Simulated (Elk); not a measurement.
# Cost against accuracy in the optics of CdS (Hawleyite)

How far do the settings move the optical read-outs of CdS (Hawleyite)?

Main program and level: Elk 11.2.3 (patched build); DFT, PBE, all-electron APW+lo, Dirac cores, scalar-relativistic bands, independent-particle optical response without local fields.

### 1. The starting structure

Symmetry: F-43m, No. 216, cubic system. Conventional cell: a = 5.833 Å, b = 5.833 Å, c = 5.833 Å, α = 90.00°, β = 90.00°, γ = 90.00°. Nearest to Cd lie 4 S at 2.53 Å. Nearest to S lie 4 Cd at 2.53 Å. Farther neighbours and most contacts between anions are not listed.

### 2. Ground state

The self-consistent density comes first; it also tells whether there is a gap, which decides the occupations and the need for a Drude term.

This step: DFT, PBE, all-electron APW+lo, Dirac cores, scalar-relativistic bands, ground state (Elk 11.2.3 (patched build)).

File elk.in:

```
tasks
  0
  120

xctype
  20

nempty
  14

lorbcnd
  .true.

rgkmax
  7.0

swidth
  0.0018375

maxscl
  100

epsengy
  1e-05

sppath
  './'

avec
  0.000000000000 5.511386242471 5.511386242471
  5.511386242471 0.000000000000 5.511386242471
  5.511386242471 5.511386242471 0.000000000000

atoms
  2
  'Cd.in'
  1
  0.000000000000 0.000000000000 0.000000000000   0.000 0.000 0.000
  'S.in'
  1
  0.750000000000 0.750000000000 0.750000000000   0.000 0.000 0.000

ngridk
  10 10 10
```

On the command line:

```
$ OMP_NUM_THREADS=4 elk
```

Numbers of over 12 decimals in the logs are rounded to 6 here.

The program printed:

```text
┌─────────────────────────┐
│ Elk code version 11.2.3 │
└─────────────────────────┘

All units are atomic (Hartree, Bohr, etc.)

┌─────────────────────────────────────────────────┐
│ Ground-state run starting from atomic densities │
└─────────────────────────────────────────────────┘

Lattice vectors :
   0.000000000       5.511386242       5.511386242
   5.511386242       0.000000000       5.511386242
   5.511386242       5.511386242       0.000000000

Reciprocal lattice vectors :
 -0.5700185970      0.5700185970      0.5700185970
[...]
interstitial                :    2.974959535
 muffin-tins (core leakage)
  species : 1 (Cd)
   atom 1                    :    46.58738908     (  0.3057997054E-03)
  species : 2 (S)
   atom 1                    :    14.43765139     (  0.8864202824E-04)
 total in muffin-tins        :    61.02504047
 total calculated charge     :    63.99928978
 total charge                :    64.00000000
 error                       :   0.7102182657E-03

┌──────────────────────────────┐
│ Self-consistent loop stopped │
└──────────────────────────────┘

Warning : core states of species 1 leak from the muffin-tin :   0.3057997054E-03

Wrote STATE.OUT
[key lines of the parts left out:]
total energy                :     -5995.2602468734
```

It took 15 s on 4 threads of Arm Neoverse V2, shared host; peak memory 0.12 GiB.

Read-outs, printed or worked out from the files:

| Property | Result |
| --- | --- |
| total energy | -5995 Ha |
| Fermi energy | 3.313 eV |
| DOS at the Fermi level | 2.61e-6 states/eV/cell |
| gap on the k-mesh | 1.140 eV |
| direct gap on the mesh | 1.140 eV |

There is a gap, 1.14 eV on this mesh (points off the mesh can give less), so no carriers' term is needed.

### 3. Independent particles

The spectrum is a sum over vertical transitions between filled and empty bands at the fixed density, so many empty bands are needed.

This step: DFT, PBE, all-electron APW+lo, Dirac cores, scalar-relativistic bands, independent-particle optical response without local fields (Elk 11.2.3 (patched build)).

elk.in: that of step 2 with these lines changed.

```diff
@@ -1,4 +1,6 @@
 tasks
-  0
-  120
+  121
+
+optcomp
+  1 1
 
@@ -17,9 +19,7 @@
 swidth
-  0.0018375
+  0.0036749
 
-maxscl
-  100
-
-epsengy
-  1e-05
+wplot
+  400 100 0
+  0.0 0.80849
```

On the command line:

```
$ OMP_NUM_THREADS=4 elk
```

The program printed:

```text
┌─────────────────────────────────┐
│ Elk code version 11.2.3 started │
└─────────────────────────────────┘

Info(readinput): the functional depends on the density's gradient
 muffin-tin radial points multiplied by    2.00000
 (not where nrmtscf is given)

┌────────────────────┐
│ Current task : 121 │
└────────────────────┘
Info(checkmt): changed muffin-tin radius of species 1 (Cd) from   2.6000 to   2.5583
Info(checkmt): changed muffin-tin radius of species 2 (S) from   2.2000 to   2.1647

Info(dielectric):
 dielectric tensor written to EPSILON_ij.OUT
 optical conductivity written to SIGMA_ij.OUT
 for components
  i = 1, j = 1

┌──────────────────┐
│ Elk code stopped │
└──────────────────┘
```

Elapsed: 1.4 s, on 4 threads; peak memory 0.04 GiB; 5.7 s of CPU time.

Read-outs, printed or worked out from the files:

| Quantity | Value |
| --- | --- |
| electronic dielectric constant ε∞, mean over x, y and z (by symmetry where fewer were run) | 6.452 |
| centre of weight of the strongest loss peak in the window | 16.31 eV |

The Im ε, E ∥ x has structure finer than the step of the table below, so its rows give means over 0.5 eV, whole bins alone (the curve runs from 0 to 21.9 eV). Peaks (eV: height): 1.16: 1.77, 1.87: 3.00, 3.85: 6.33, 4.24: 6.56, 5.17: 6.28, 6.00: 9.37, 7.59: 8.12.

Sum at mesh points, not converged in k; values under the direct gap are tails of Lorentzian lines. Table of Im ε, E ∥ x by photon energy; means over each step:

| photon energy (eV) | Im ε, E ∥ x |
| --- | --- |
| 0.5 | 0.0753 |
| 1.0 | 0.809 |
| 1.5 | 0.712 |
| 2.0 | 1.88 |
| 2.5 | 1.62 |
| 3.0 | 2.62 |
| 3.5 | 3.20 |
| 4.0 | 5.04 |
| 4.5 | 4.60 |
| 5.0 | 4.90 |
| 5.5 | 6.39 |
| 6.0 | 8.62 |
| 6.5 | 6.77 |
| 7.0 | 6.60 |
| 7.5 | 7.49 |
| 8.0 | 5.68 |
| 8.5 | 3.97 |
| 9.0 | 2.53 |
| 9.5 | 2.05 |
| 10.0 | 1.62 |
| 10.5 | 1.60 |
| 11.0 | 1.58 |
| 11.5 | 1.62 |
| 12.0 | 1.24 |
| 12.5 | 1.12 |
| 13.0 | 0.882 |
| 13.5 | 0.749 |
| 14.0 | 0.973 |
| 14.5 | 1.04 |
| 15.0 | 0.733 |
| 15.5 | 0.580 |
| 16.0 | 0.588 |
| 16.5 | 0.494 |
| 17.0 | 0.521 |
| 17.5 | 0.522 |
| 18.0 | 0.402 |
| 18.5 | 0.338 |
| 19.0 | 0.355 |
| 19.5 | 0.469 |
| 20.0 | 0.546 |
| 20.5 | 0.501 |
| 21.0 | 0.429 |
| 21.5 | 0.311 |

### 4. RPA with local fields

The induced potential is part of this response.

This step: DFT, PBE, all-electron APW+lo, Dirac cores, scalar-relativistic bands, RPA, optical limit (Elk 11.2.3 (patched build)).

elk.in: that of step 3 with these lines changed.

```diff
@@ -1,3 +1,9 @@
 tasks
-  121
+  320
+
+fxctype
+  1
+
+gmaxrf
+  2.2
```

On the command line:

```
$ OMP_NUM_THREADS=4 elk
```

The program printed:

```text
┌─────────────────────────────────┐
│ Elk code version 11.2.3 started │
└─────────────────────────────────┘

Info(readinput): the functional depends on the density's gradient
 muffin-tin radial points multiplied by    2.00000
 (not where nrmtscf is given)

┌────────────────────┐
│ Current task : 320 │
└────────────────────┘
Info(checkmt): changed muffin-tin radius of species 1 (Cd) from   2.6000 to   2.5583
Info(checkmt): changed muffin-tin radius of species 2 (S) from   2.2000 to   2.1647

Info(tddftlr):
 Dielectric tensor written to EPSILON_TDDFT_ij.OUT
 Inverse written to EPSINV_TDDFT_ij.OUT
 Macroscopic part written to EPSM_TDDFT_ij.OUT
 for components
  i = 1, j = 1

 Faraday angle parameters Δδ and Δβ written to FARADAY.OUT
 MOKE Kerr angle written to KERR_TDDFT.OUT
 Magnetic linear dichroism (MLD) spectrum written to MLD.OUT

 Note that the q-vector is zero and therefore the head of the
 tensor is a 3 × 3 matrix and the wings are 3 × ngrf matrices

┌──────────────────┐
│ Elk code stopped │
└──────────────────┘
```

The job ended after 4.9 min (4 threads; peak memory 0.1 GiB; 18 min of CPU time).

Numbers from this step:

* electronic dielectric constant ε∞, mean over x, y and z (by symmetry where fewer were run): 5.864
* centre of weight of the strongest loss peak in the window: 15.75 eV

The runs together. Im ε against photon energy; read off at these points:

| photon energy (eV) | base run | RPA with local fields |
| --- | --- | --- |
| 0.0 | 0 | - |
| 1.0 | 0.674 | 0.674 |
| 2.0 | 1.35 | 1.35 |
| 3.0 | 2.60 | 2.48 |
| 3.9 | 5.86 | 5.70 |
| 4.0 | 3.75 | 3.61 |
| 4.2 | 5.97 | 5.40 |
| 5.0 | 4.87 | 4.22 |
| 5.2 | 6.17 | 5.36 |
| 6.0 | 9.36 | 7.03 |
| 7.0 | 7.25 | 4.34 |
| 7.6 | 8.11 | 5.54 |
| 8.0 | 5.80 | 4.74 |
| 9.0 | 2.37 | 2.53 |
| 10.0 | 1.61 | 1.58 |
| 11.0 | 1.63 | 1.48 |
| 12.0 | 1.26 | 1.36 |
| 13.0 | 0.978 | 1.13 |
| 14.0 | 0.988 | 0.956 |
| 15.0 | 0.678 | 0.724 |
| 16.0 | 0.560 | 0.613 |
| 17.0 | 0.551 | 0.566 |
| 18.0 | 0.400 | 0.511 |
| 19.0 | 0.332 | 0.431 |
| 20.0 | 0.543 | 0.528 |
| 21.0 | 0.474 | 0.509 |

ε∞ goes from 6.45 to 5.86 and the centre of weight of the strongest loss peak goes from 16.3 to 15.8 eV, at 19 times the base run's time with the bands' step included (this step alone took 4.9 min, against 1.4 s).

### 5. ALDA kernel

ALDA on top of RPA lets exchange and correlation respond too.

This step: DFT, PBE, all-electron APW+lo, Dirac cores, scalar-relativistic bands, linear-response TDDFT with the ALDA kernel, optical limit (Elk 11.2.3 (patched build)).

elk.in: that of step 4 with these lines changed.

```diff
@@ -4,3 +4,3 @@
 fxctype
-  1
+  3
```

On the command line:

```
$ OMP_NUM_THREADS=4 elk
```

The program printed:

```text
┌─────────────────────────────────┐
│ Elk code version 11.2.3 started │
└─────────────────────────────────┘

Info(readinput): the functional depends on the density's gradient
 muffin-tin radial points multiplied by    2.00000
 (not where nrmtscf is given)

┌────────────────────┐
│ Current task : 320 │
└────────────────────┘
Info(checkmt): changed muffin-tin radius of species 1 (Cd) from   2.6000 to   2.5583
Info(checkmt): changed muffin-tin radius of species 2 (S) from   2.2000 to   2.1647

Info(tddftlr):
 Dielectric tensor written to EPSILON_TDDFT_ij.OUT
 Inverse written to EPSINV_TDDFT_ij.OUT
 Macroscopic part written to EPSM_TDDFT_ij.OUT
 for components
  i = 1, j = 1

 Faraday angle parameters Δδ and Δβ written to FARADAY.OUT
 MOKE Kerr angle written to KERR_TDDFT.OUT
 Magnetic linear dichroism (MLD) spectrum written to MLD.OUT

 Note that the q-vector is zero and therefore the head of the
 tensor is a 3 × 3 matrix and the wings are 3 × ngrf matrices

┌──────────────────┐
│ Elk code stopped │
└──────────────────┘
```

The job ended after 4.5 min (4 threads; peak memory 0.11 GiB; 16 min of CPU time).

Read-outs, printed or worked out from the files:

- electronic dielectric constant ε∞, mean over x, y and z (by symmetry where fewer were run): 6.129
- centre of weight of the strongest loss peak in the window: 15.83 eV

The Im ε has structure finer than the step of the table below, so its rows give means over 0.5 eV, whole bins alone (the curve runs from 0.0550 to 21.9 eV). Peaks (eV: height): RPA with local fields 1.87: 3.02, 3.36: 3.29, 3.85: 5.95, 4.24: 6.02, 5.17: 5.38, 6.05: 7.10, 7.70: 5.77; ALDA kernel 1.87: 3.18, 3.36: 3.62, 3.85: 6.65, 4.24: 6.71, 5.17: 5.87, 6.00: 7.21, 7.65: 5.99.

The runs together. Im ε against photon energy; means over each step:

| photon energy (eV) | RPA with local fields | ALDA kernel |
| --- | --- | --- |
| 0.5 | 0.0737 | 0.0776 |
| 1.0 | 0.812 | 0.843 |
| 1.5 | 0.703 | 0.746 |
| 2.0 | 1.87 | 1.99 |
| 2.5 | 1.58 | 1.74 |
| 3.0 | 2.53 | 2.81 |
| 3.5 | 2.97 | 3.34 |
| 4.0 | 4.70 | 5.22 |
| 4.5 | 4.42 | 4.69 |
| 5.0 | 4.24 | 4.63 |
| 5.5 | 5.13 | 5.53 |
| 6.0 | 6.56 | 6.73 |
| 6.5 | 5.08 | 5.14 |
| 7.0 | 4.24 | 4.41 |
| 7.5 | 5.16 | 5.38 |
| 8.0 | 4.86 | 4.97 |
| 8.5 | 4.29 | 4.25 |
| 9.0 | 2.75 | 2.71 |
| 9.5 | 2.20 | 2.18 |
| 10.0 | 1.60 | 1.61 |
| 10.5 | 1.50 | 1.54 |
| 11.0 | 1.42 | 1.48 |
| 11.5 | 1.44 | 1.52 |
| 12.0 | 1.33 | 1.36 |
| 12.5 | 1.19 | 1.19 |
| 13.0 | 1.06 | 0.996 |
| 13.5 | 0.779 | 0.766 |
| 14.0 | 0.925 | 0.947 |
| 14.5 | 1.01 | 1.02 |
| 15.0 | 0.792 | 0.773 |
| 15.5 | 0.595 | 0.576 |
| 16.0 | 0.600 | 0.593 |
| 16.5 | 0.457 | 0.464 |
| 17.0 | 0.553 | 0.570 |
| 17.5 | 0.580 | 0.583 |
| 18.0 | 0.525 | 0.522 |
| 18.5 | 0.498 | 0.478 |
| 19.0 | 0.464 | 0.446 |
| 19.5 | 0.480 | 0.485 |
| 20.0 | 0.529 | 0.550 |
| 20.5 | 0.560 | 0.561 |
| 21.0 | 0.483 | 0.484 |
| 21.5 | 0.393 | 0.384 |

Against “RPA with local fields”: ε∞ goes from 5.86 to 6.13 and the centre of weight of the strongest loss peak stays at 15.8 eV, at about the same cost with the bands' step included (this step alone took 4.5 min, against 4.9 min).

### 6. Runs side by side

Times include the step that made the bands; memory is that of the last step alone.

Times are for 4 threads of Arm Neoverse V2, shared host. The runs compared:

| no. | run | electronic dielectric constant ε∞, mean over x, y and z (by symmetry where fewer were run) | centre of weight of the strongest loss peak in the window (eV) | time | memory (GiB) |
| --- | --- | --- | --- | --- | --- |
| 1 | independent particles | 6.452 | 16.31 | 17 s | 0.04 |
| 2 | RPA with local fields | 5.864 | 15.75 | 5.2 min | 0.1 |
| 3 | ALDA kernel | 6.129 | 15.83 | 4.7 min | 0.11 |

### 7. What came out

```
electronic dielectric constant ε∞, mean over x, y and z (by symmetry where fewer were run) (independent particles) : 6.45
centre of weight of the strongest loss peak in the window, first axis                                              : 16.3 eV
```

What this shows: ε∞ moves most in “RPA with local fields” (-9 %) and “ALDA kernel, local fields included” (-5 %). On the mesh the gap is 1.14 eV and the least direct gap 1.14 eV. Across the runs of step 6 the electronic dielectric constant ε∞, mean over x, y and z (by symmetry where fewer were run) runs from 5.86 (RPA with local fields) to 6.45 (independent particles), while the wall time spans a factor of 19. In the base spectrum excitons and phonon-assisted transitions are missing, and so are local fields; PBE gaps are as a rule too small, which pulls the onset down and ε∞ up. In the base run the sum runs over mesh points 0.19 Å⁻¹ apart with no interpolation, so peaks are partly noise of the mesh; over so small a direct gap single mesh points weigh heavily, so ε∞, n and their changes from run to run can be far off.

[Machine, clock and banner lines and Python warnings are left out of the logs.]

[Logs are printed without paths, hosts, clocks, repeated set-up lines and the standing remarks that a program may print on its own settings, such as how far it seeks lower states.]

[Hosts, paths, dates, database ids (printed as entryN), source tags and the programs' standing remarks are cut or masked in the printed files.]
